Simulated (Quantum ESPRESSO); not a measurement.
Consider Nd2O3 (P-3m1).

```
CELL_PARAMETERS angstrom
3.84716 0.00000 0.00000
-1.92358 3.33174 0.00000
0.00000 0.00000 6.02042
ATOMIC_POSITIONS crystal
Nd 0.33333 0.66667 0.24786
Nd 0.66667 0.33333 0.75214
O 0.00000 0.00000 0.00000
O 0.33333 0.66667 0.64516
O 0.66667 0.33333 0.35484
```

Absorber: atom 4, with 3 Nd at 2.31 Å and 1 Nd at 2.39 Å (distorted tetrahedral, site symmetry 3m). Method: Quantum ESPRESSO XSpectra, LDA, full core hole (charged cell), 15-atom cell with 6.7 Å between holes, 4×4×4 k points, dipole transitions, Lorentzian half width 0.3 eV up to 4 eV, rising linearly to 2.5 eV at 25 eV (counted from xe0, 1.9 eV below the zero used here), without spin-orbit coupling.

**Question.** Predict the near-edge structure at the O K edge.

Main maxima up to 24 eV above the zero (height): 0.8 eV (1.54), 4.8 eV (2.12), 10.8 eV (1.01) and 21.8 eV (0.82). A K edge sees empty p states on the absorber. The total-energy difference plus the lowest empty eigenvalue puts the zero at 534.83 eV. One term is added: -8.83 eV, since the hole is spin-paired here and a spin-polarised one costs that much less in the free atom (computed apart). The photon energy is then 526.00 eV. The functional and the charged cell's background leave an error in such absolute values: in the free atom LDA prices this hole 4.1 eV below PBE (computed apart), and PBE is itself good to a few eV.

The O K spectrum (energy from the lowest empty level; intensity scaled to a mean of 1 over the first 20 eV; the points at xe0, where the cut of filled states can leave a spike, are interpolated; polarised curves are means over the symmetry-equivalent atoms):

| E (eV) | isotropic | ε ⊥ c | ε ∥ c |
| --- | --- | --- | --- |
| -2.00 | 0.06 | 0.06 | 0.07 |
| -1.25 | 0.10 | 0.10 | 0.11 |
| -0.50 | 0.23 | 0.22 | 0.23 |
| 0.25 | 1.10 | 1.13 | 1.03 |
| 1.00 | 1.48 | 1.19 | 2.07 |
| 1.75 | 1.16 | 0.87 | 1.74 |
| 2.50 | 1.07 | 0.99 | 1.22 |
| 3.25 | 1.17 | 1.15 | 1.20 |
| 4.00 | 1.54 | 1.59 | 1.42 |
| 4.75 | 2.12 | 2.51 | 1.35 |
| 5.50 | 1.49 | 1.70 | 1.07 |
| 6.25 | 1.04 | 1.14 | 0.83 |
| 7.00 | 0.83 | 0.83 | 0.82 |
| 7.75 | 0.75 | 0.72 | 0.81 |
| 8.50 | 0.82 | 0.80 | 0.87 |
| 9.25 | 0.88 | 0.85 | 0.94 |
| 10.00 | 0.95 | 0.88 | 1.08 |
| 10.75 | 1.01 | 0.92 | 1.18 |
| 11.50 | 0.97 | 0.89 | 1.13 |
| 12.25 | 0.90 | 0.82 | 1.04 |
| 13.00 | 0.85 | 0.81 | 0.92 |
| 13.75 | 0.83 | 0.84 | 0.81 |
| 14.50 | 0.80 | 0.85 | 0.71 |
| 15.25 | 0.77 | 0.84 | 0.64 |
| 16.00 | 0.74 | 0.81 | 0.61 |
| 16.75 | 0.73 | 0.79 | 0.61 |
| 17.50 | 0.74 | 0.79 | 0.63 |
| 18.25 | 0.75 | 0.78 | 0.68 |
| 19.00 | 0.76 | 0.77 | 0.74 |
| 19.75 | 0.78 | 0.77 | 0.80 |
| 20.50 | 0.80 | 0.78 | 0.85 |
| 21.25 | 0.82 | 0.79 | 0.88 |
| 22.00 | 0.82 | 0.79 | 0.88 |
| 22.75 | 0.81 | 0.78 | 0.86 |
| 23.50 | 0.78 | 0.76 | 0.82 |
| 24.25 | 0.74 | 0.73 | 0.77 |
| 25.00 | 0.71 | 0.70 | 0.72 |
| 25.75 | 0.67 | 0.68 | 0.67 |
| 26.50 | 0.65 | 0.66 | 0.63 |
| 27.25 | 0.64 | 0.66 | 0.60 |
| 28.00 | 0.63 | 0.66 | 0.57 |
| 28.75 | 0.63 | 0.67 | 0.56 |
| 29.50 | 0.64 | 0.68 | 0.56 |
| 30.25 | 0.64 | 0.68 | 0.57 |
| 31.00 | 0.65 | 0.68 | 0.60 |
| 31.75 | 0.65 | 0.67 | 0.63 |

The run has no spin polarisation, although Nd can carry a moment. Lanthanide 4f electrons are frozen in the core. The crystal has 2 inequivalent O sites and not all are shown here, while a measurement adds them all. The structure is a computed Materials Project entry and may be a hypothetical form.

Wall times in the study that this comes from, which may hold more runs than are used here (LDA, Nd2O3, cutoff 50 Ry), on shared hosts:

| program | run | atoms | k-mesh | core hole | hardware | wall time |
| --- | --- | --- | --- | --- | --- | --- |
| Quantum ESPRESSO's pw.x | SCF | 5 | 8×8×5 | – | 4 MPI ranks of AMD EPYC 9R14 (Zen 4) | 17 s |
| Quantum ESPRESSO's pw.x | SCF | 15 | 4×4×4 | FCH | 4 MPI ranks of AMD EPYC 9R14 (Zen 4) | 78 s |
| Quantum ESPRESSO's xspectra.x | a stored spectrum broadened anew | 15 | 4×4×4 | FCH | 1 thread of AMD EPYC 9R14 (Zen 4) | 2.7 s |

Each time is that of one step. Some steps read the files of earlier runs, which need not all be listed here.

[Banner, clock and machine lines of the logs are left out without a mark of their own.]

[Logs are printed without paths, hosts, clocks, repeated set-up lines and the standing remarks that a program may print on its own settings, such as how far it seeks lower states.]

[Hosts, paths, dates, database ids (printed as entryN), source tags and the programs' standing remarks are cut or masked in the printed files.]

[Lists of maxima count a maximum above −3 eV only where it reaches 4 % of the highest in the window and stands out from its surroundings by 2 % of it (1.5 % where it reaches 55 %); shoulders and weaker maxima are passed over, and of the rest the first, up to two pre-edge ones and the few strongest are named.]

[This study's Quantum ESPRESSO runs used version 7.5.]
